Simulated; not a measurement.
# H_N in Al3GaN4 (Pm), charge −1, part 2 of 2

Aim: the structure, spin and electronic states of H_N in Al3GaN4 (Pm) with charge −1. The model is a cell of 96 host atoms with 1 N taken out and 1 H put in.

Plane-wave PAW DFT, PBEsol; relaxation and single points of a defect supercell at fixed charge in a uniform background.

So far: Set-up; Relaxation, PBEsol.

### Step 3. Levels and charges at this geometry

Level of this step: plane-wave PAW DFT, PBEsol; single point of a charged defect supercell on the structure relaxed with PBEsol.

The relaxed structure is kept and the sampling changed to a 2×2×2 shifted mesh. This run also reports how far each state near the gap is spread, and the spin density at the nuclei.

The sampling is now a 2×2×2 shifted mesh.

The input, qm1_M1.point/input.yaml:

```yaml
crystal:
  checkpoint: "../qm1_M1.relax.run"
  host: checkpoint
total_charge: -1
basis:
  ecutwfc: 420
  xc_grid: 2
hamiltonian:
  xc: pbesol
kpoints:
  mp_grid: { grid: [2, 2, 2], shift: [0.5, 0.5, 0.5] }
magnetization:
  spin_polarized: true
  initial_magnetization: 1
  spin_locking: { lock_magnetization: hard }
scf:
  occupations: { method: fermi_dirac, width: 0.01 }
  max_iter: 80
output:
  forces: true
  eigenvalues: true
  charged_corrections:
    epsilon: [4.99, 4.79, 4.8]
    static_epsilon: [9.98, 8.63, 8.67]
    defect_position: [0.561228, 0.5, 0.583578]
  eigenstates: { localisation: true }
  populations: true
  efg: {}
checkpoint:
  read: "../qm1_M1.relax.run"
  write: "../qm1_M1.point.run"
  compress: false
  write_wavefunctions: false
  write_every: 100000
```

Started as:

```sh
dft run input.yaml --threads 8 --pin off --max-ram 14131MiB --backend cpu --events-out ev --progress --plain --runs-dir out
```

Numbers of over 12 decimals in the logs are rounded to 6 here.

The program printed:

```text
[...]
crystal.checkpoint: the structure is that of <dir>, a `relax` run, at its step 16: its result, under pbesol at a charge of -1 e; 96 atoms read, 0 with a starting moment; crystal.structure_sha256 for this input is
[...]
Crystal: 96 atoms, lattice volume = 1026.364 Å³
Basis set: ecut = 420 eV, 20007 PW (Γ), exchange–correlation on 144×128×150 points (8 copies of the dense FFT grid, shifted against one another)
Bands: 347, of which v1, the nominal top of the filled ones, is band 251 counted from 1 (250 counted from 0)
Symmetry: 1 space group operations
[...]
k-points: 4 of 8 (time reversal used)
[...]
Stability of the state it starts from, as read at its close in the collinear treatment: not read negative (Ritz values of 1 − χ₀K, real part plus size of imaginary part, from 1.1 to 1.3, by its mixing steps under no symmetry); [...]
Starting moments: Σ|m| = 1 μB on 96 of 96 sites; this step starts from the density that it was given
[...]
iter 1 solved again at ethr=7.91e-8 eV; its pass at ethr=3.10e-3 eV (dr2=3.96e-4 eV) is discarded
[...]
SCF iter   6: F=-81708.580885 eV  HF=-81708.580885 eV  |F-HF|=2.18e-9  |Δ(HF+E_count)|=   9.78e-9  Δρ=4.14e-7 (↑4.14e-7 ↓3.68e-7)  dr2=4.86e-9  dr2_m=2.69e-10  M=1.000 μB ∫|m|=1.072 μB  ethr=1.03e-11  ⟨swp⟩=3.0  Hψ=6723  notcnv=0
SCF 1 converged in 6 iterations: F = -81708.580885 eV  dr2 = 4.86e-9
[...]
SCF converged after 6 iterations
[...]
Magnetization: 1.0000 μB (251.0000 up, 250.0000 down)
Absolute magnetization: 1.0771 μB (∫|ρ↑−ρ↓|, with the PAW one-centre terms)
[...]
Per-site moments (μB) at R_I (Å): [(1.0390606722562826e-5, 0.773676), (0.00012655, 0.780576), (1.389009388206034e-5, 0.781449), [... 93 left out ...]
Free energy (F): -81708.580885 eV
[...]
Internal energy: -81708.580885 eV  (E = F + TS)
E sigma→0 (E₀):  -81708.580885 eV
Fermi energy:    10.972943 (↑ 11.017956, ↓ 10.328010) eV
[...]
--- Forces (eV/Å), atoms counted from 1 ---
  atom   1  Al    -0.00076978     0.00097606     0.00083062
  atom   2  Al     0.00223215    -0.00434268     0.00151835
  [... 20 atoms left out ...]
  atom  23  N     -0.00716553    -0.01271929    -0.00247838
  [... 1 atom left out ...]
  atom  25  Al     0.00048478    -0.00422591    -0.00413896
  [... 6 atoms left out ...]
  atom  32  N     -0.00026908     0.00418698    -0.00847648
  [... 29 atoms left out ...]
  atom  62  N     -0.00266986     0.00272285    -0.01181031
  [... 3 atoms left out ...]
  atom  66  Al    -0.00787424     0.00908769     0.00384412
  [... 6 atoms left out ...]
  atom  73  Al     0.00636967     0.01692513    -0.00592863
  [... 1 atom left out ...]
  atom  75  Al    -0.00941528    -0.00912751     0.00737263
  [... 2 atoms left out ...]
  atom  78  H     -0.00610511    -0.01172234     0.01284622
  [... 12 atoms left out ...]
  atom  91  Al     0.00332241     0.00958829    -0.01906849
  [... 2 atoms left out ...]
  atom  94  N      0.00464751     0.00012189     0.02251592
  [... 2 atoms left out ...]
  max |Σ_I F_I| component: 3.31e-5 eV/Å
--- PAW observables at the nuclei: V_zz in 10²¹ V/m², potentials from the cell's mean, atoms counted from 1 ---
  [... 44 lines on atoms farther from the defect left out ...]
  atom  23  N  V_zz =    -2.145181   η = 0.7165   by run symmetry: allowed
            electrostatic potential = -516.583693 V   contact ρ = 1403.499581 e/Å³   contact ρ_s (e/Å³): all electrons -0.009306, valence -0.010506
  [... 2 lines on atoms farther from the defect left out ...]
  atom  25  Al V_zz =    +1.099621   η = 0.2257   by run symmetry: allowed
[...]
atom  32  N  V_zz =    +2.165105   η = 0.4050   by run symmetry: allowed
[...]
atom  62  N  V_zz =    +1.299573   η = 0.2703   by run symmetry: allowed
[...]
atom  66  Al V_zz =    -1.165479   η = 0.5934   by run symmetry: allowed
[...]
atom  73  Al V_zz =    +2.578615   η = 0.4732   by run symmetry: allowed
[...]
atom  75  Al V_zz =    +1.885884   η = 0.2665   by run symmetry: allowed
[...]
atom  78  H  V_zz =    +0.479063   η = 0.7602   by run symmetry: allowed
[...]
atom  91  Al V_zz =    +2.013836   η = 0.5169   by run symmetry: allowed
[...]
atom  94  N  V_zz =    +1.309201   η = 0.0622   by run symmetry: allowed
[...]
F Makov-Payne    = n/a  (the rows are of the electrons' constant alone; dft place-levels tells what screens the charge)
[...]
--- Band table (eV; the first three rows and the last of 8) ---
[...]
[... further k-points left out ...]
--- Löwdin populations: 96 sites ---
  site symbol       q [e]    m [muB]
     0     Al      1.9201     0.0002
     1     Al      1.9185     0.0005
  [... 20 atoms left out ...]
    22      N      5.8653     0.0006
  [... 1 atom left out ...]
    24     Al      1.9539     0.0122
  [... 6 atoms left out ...]
    31      N      5.9335     0.0256
  [... 29 atoms left out ...]
    61      N      5.9863     0.0187
  [... 3 atoms left out ...]
    65     Al      2.3174     0.0643
  [... 6 atoms left out ...]
    72     Al      2.1573     0.2042
  [... 1 atom left out ...]
    74     Al      2.2047     0.1251
  [... 2 atoms left out ...]
    77      H      1.2037    -0.0043
  [... 12 atoms left out ...]
    90     Al      2.1809     0.2078
  [... 2 atoms left out ...]
    93      N      5.9818    -0.0008
  [... 2 atoms left out ...]
  spilling = 0.005619 (of n_electrons = 501.000000)
```

Run time: 2.9 min. Hardware: 8 threads of Arm Neoverse V1, shared host; peak memory 11 GiB.

Under PBEsol at a 2×2×2 shifted mesh the largest force component on this structure is 0.02 eV/Å.

States next to the filling edge at the first k-point, on the run's own zero (eigenstates.tsv). The participation number counts the atoms that a state is spread over, of 96; bands count from 0.

| spin | band | energy (eV) | occupation | participation | largest share on | share |
| --- | --- | --- | --- | --- | --- | --- |
| down | 244 | 7.237 | 1.00 | 43.2 | N79 | 0.05 |
| down | 245 | 7.258 | 1.00 | 44.8 | N23 | 0.04 |
| down | 246 | 7.294 | 1.00 | 55.4 | N77 | 0.04 |
| down | 247 | 7.440 | 1.00 | 58.9 | N23 | 0.03 |
| down | 248 | 7.456 | 1.00 | 51.6 | N63 | 0.04 |
| down | 249 | 9.363 | 1.00 | 10.1 | Al66 | 0.22 |
| down | 250 | 11.322 | 0.00 | 14.7 | Al91 | 0.16 |
| down | 251 | 11.530 | 0.00 | 19.2 | Al75 | 0.13 |
| down | 252 | 12.008 | 0.00 | 83.2 | Al75 | 0.03 |
| down | 253 | 12.322 | 0.00 | 87.2 | Ga68 | 0.02 |
| down | 254 | 12.576 | 0.00 | 74.4 | Al66 | 0.04 |
| up | 245 | 7.251 | 1.00 | 44.2 | N23 | 0.05 |
| up | 246 | 7.285 | 1.00 | 54.3 | N77 | 0.04 |
| up | 247 | 7.432 | 1.00 | 58.8 | N23 | 0.03 |
| up | 248 | 7.448 | 1.00 | 51.7 | N63 | 0.04 |
| up | 249 | 9.220 | 1.00 | 10.4 | Al66 | 0.20 |
| up | 250 | 10.663 | 1.00 | 13.5 | Al91 | 0.15 |
| up | 251 | 11.389 | 0.00 | 16.1 | Al75 | 0.14 |
| up | 252 | 11.974 | 0.00 | 84.2 | N95 | 0.02 |
| up | 253 | 12.296 | 0.00 | 86.8 | Al91 | 0.02 |
| up | 254 | 12.443 | 0.00 | 50.4 | Al66 | 0.06 |
| up | 255 | 12.708 | 0.00 | 86.7 | Ga12 | 0.02 |

Under PBEsol at the first k-point of a 2×2×2 shifted mesh, the highest filled state is spin up, spread over 14 of 96 atoms, and the lowest empty one, 0.66 eV above it, is spin down, spread over 15 of 96 atoms.

Valence electrons by atom (Löwdin), nearest atoms first, with the excess over far atoms of the same element, which can also hold differences between inequivalent host sites (the log counts sites from 0):

| atom | distance from the centre (Å) | electrons | excess |
| --- | --- | --- | --- |
| H78 | 1.37 | 1.204 | - |
| Al75 | 1.70 | 2.205 | 0.282 |
| Al66 | 1.83 | 2.317 | 0.394 |
| Al91 | 1.86 | 2.181 | 0.258 |
| Al73 | 1.95 | 2.157 | 0.234 |
| N94 | 3.07 | 5.982 | 0.031 |
| Al25 | 3.08 | 1.954 | 0.031 |
| N32 | 3.09 | 5.933 | -0.017 |

The atoms' spheres hold 0.29 of the 1 μB, none over 0.04 μB.

Contact couplings A = (2/3) μ0 ge μB gN μN ρs / (2S h), for each element's most abundant magnetic isotope:

| atom | isotope | distance from the centre (Å) | contact spin density (e/Å³) | A (MHz) |
| --- | --- | --- | --- | --- |
| Al91 | 27Al | 1.86 | 1.78 | 307.3 |
| Al73 | 27Al | 1.95 | 1.41 | 243.4 |
| Al66 | 27Al | 1.83 | 0.180 | 31.1 |
| N48 | 14N | 3.17 | 0.507 | 24.3 |
| N71 | 14N | 3.13 | 0.452 | 21.6 |
| Al18 | 27Al | 4.82 | 0.119 | 20.6 |
| Al90 | 27Al | 4.85 | 0.0946 | 16.3 |
| Al9 | 27Al | 4.41 | 0.0822 | 14.2 |
| H78 | 1H | 1.37 | -0.0208 | -13.8 |
| N93 | 14N | 3.18 | 0.283 | 13.5 |

From the caveats of place-levels on the PBEsol run of this state at a 2×2×2 shifted mesh, each cut to its opening words:

- charge −1 (1 μB): its displacements don't fall off away from the defect: farther atoms stand 0.014 Å off the host's places

### Step 4. Summary of results

- charge: −1
- total moment: 1.00 μB, locked in the input
- energy gained in the first finished relaxation of this state as set up: 4.00 eV, from the randomly displaced start
- largest displacement from the ideal sites: 1.36 Å
- neighbours of H78: Al 1.72, Al 1.91, Al 2.02, N 2.33, N 2.37, Ga 2.44, Ga 2.46, N 2.47 Å
- move of H78 off its site: 1.36 Å
- highest filled state at the first k-point: spin up, spread over 14 of 96 atoms
- lowest empty state at the first k-point: 0.66 eV above it, spin down, spread over 15 of 96 atoms
- largest contact hyperfine coupling: 307 MHz (27Al, Al91)

**Reading.** At charge −1 the cell relaxes by 4.00 eV from its start (a figure that depends in part on that start) in its first finished relaxation; after the last one (PBEsol) atoms stand up to 1.36 Å from the ideal sites; at the first k-point the highest filled state is spread over 14 of 96 atoms and the lowest empty one lies 0.66 eV above it. place-levels (PBEsol) holds charge −1 at 1 μB, and puts (0/−1) at 3.57 eV above the valence top, with a gap of 3.48 eV. The energy fell by 4.004 eV from the randomly displaced start; against the sites as typed, H78 ends farthest off, by 1.36 Å, once the mean shift is taken out. H78 ends 1.37 Å from where it was put, so the defect's name tells the start alone. Against a neutral run at the same places, place-levels reads the difference in charge as narrow (1.47 Å where it is widest against the cell, wide from 1.75 Å); the carrier so read can be that of either run. Limits: PBEsol makes the gap too small and tends to spread out bound carriers.

[Logs are printed without paths, hosts, clocks, repeated set-up lines and the standing remarks that a program may print on its own settings, such as how far it seeks lower states.]

[Hosts, paths, dates, database ids (printed as entryN), source tags and the programs' standing remarks are cut or masked in the printed files.]

[A defect's name tells the site on which it was built; relaxed atoms can leave that site.]

[For some hosts the program warned that the k-mesh of the response run may be too coarse for force constants and the static dielectric constant; such warnings are not shown here.]
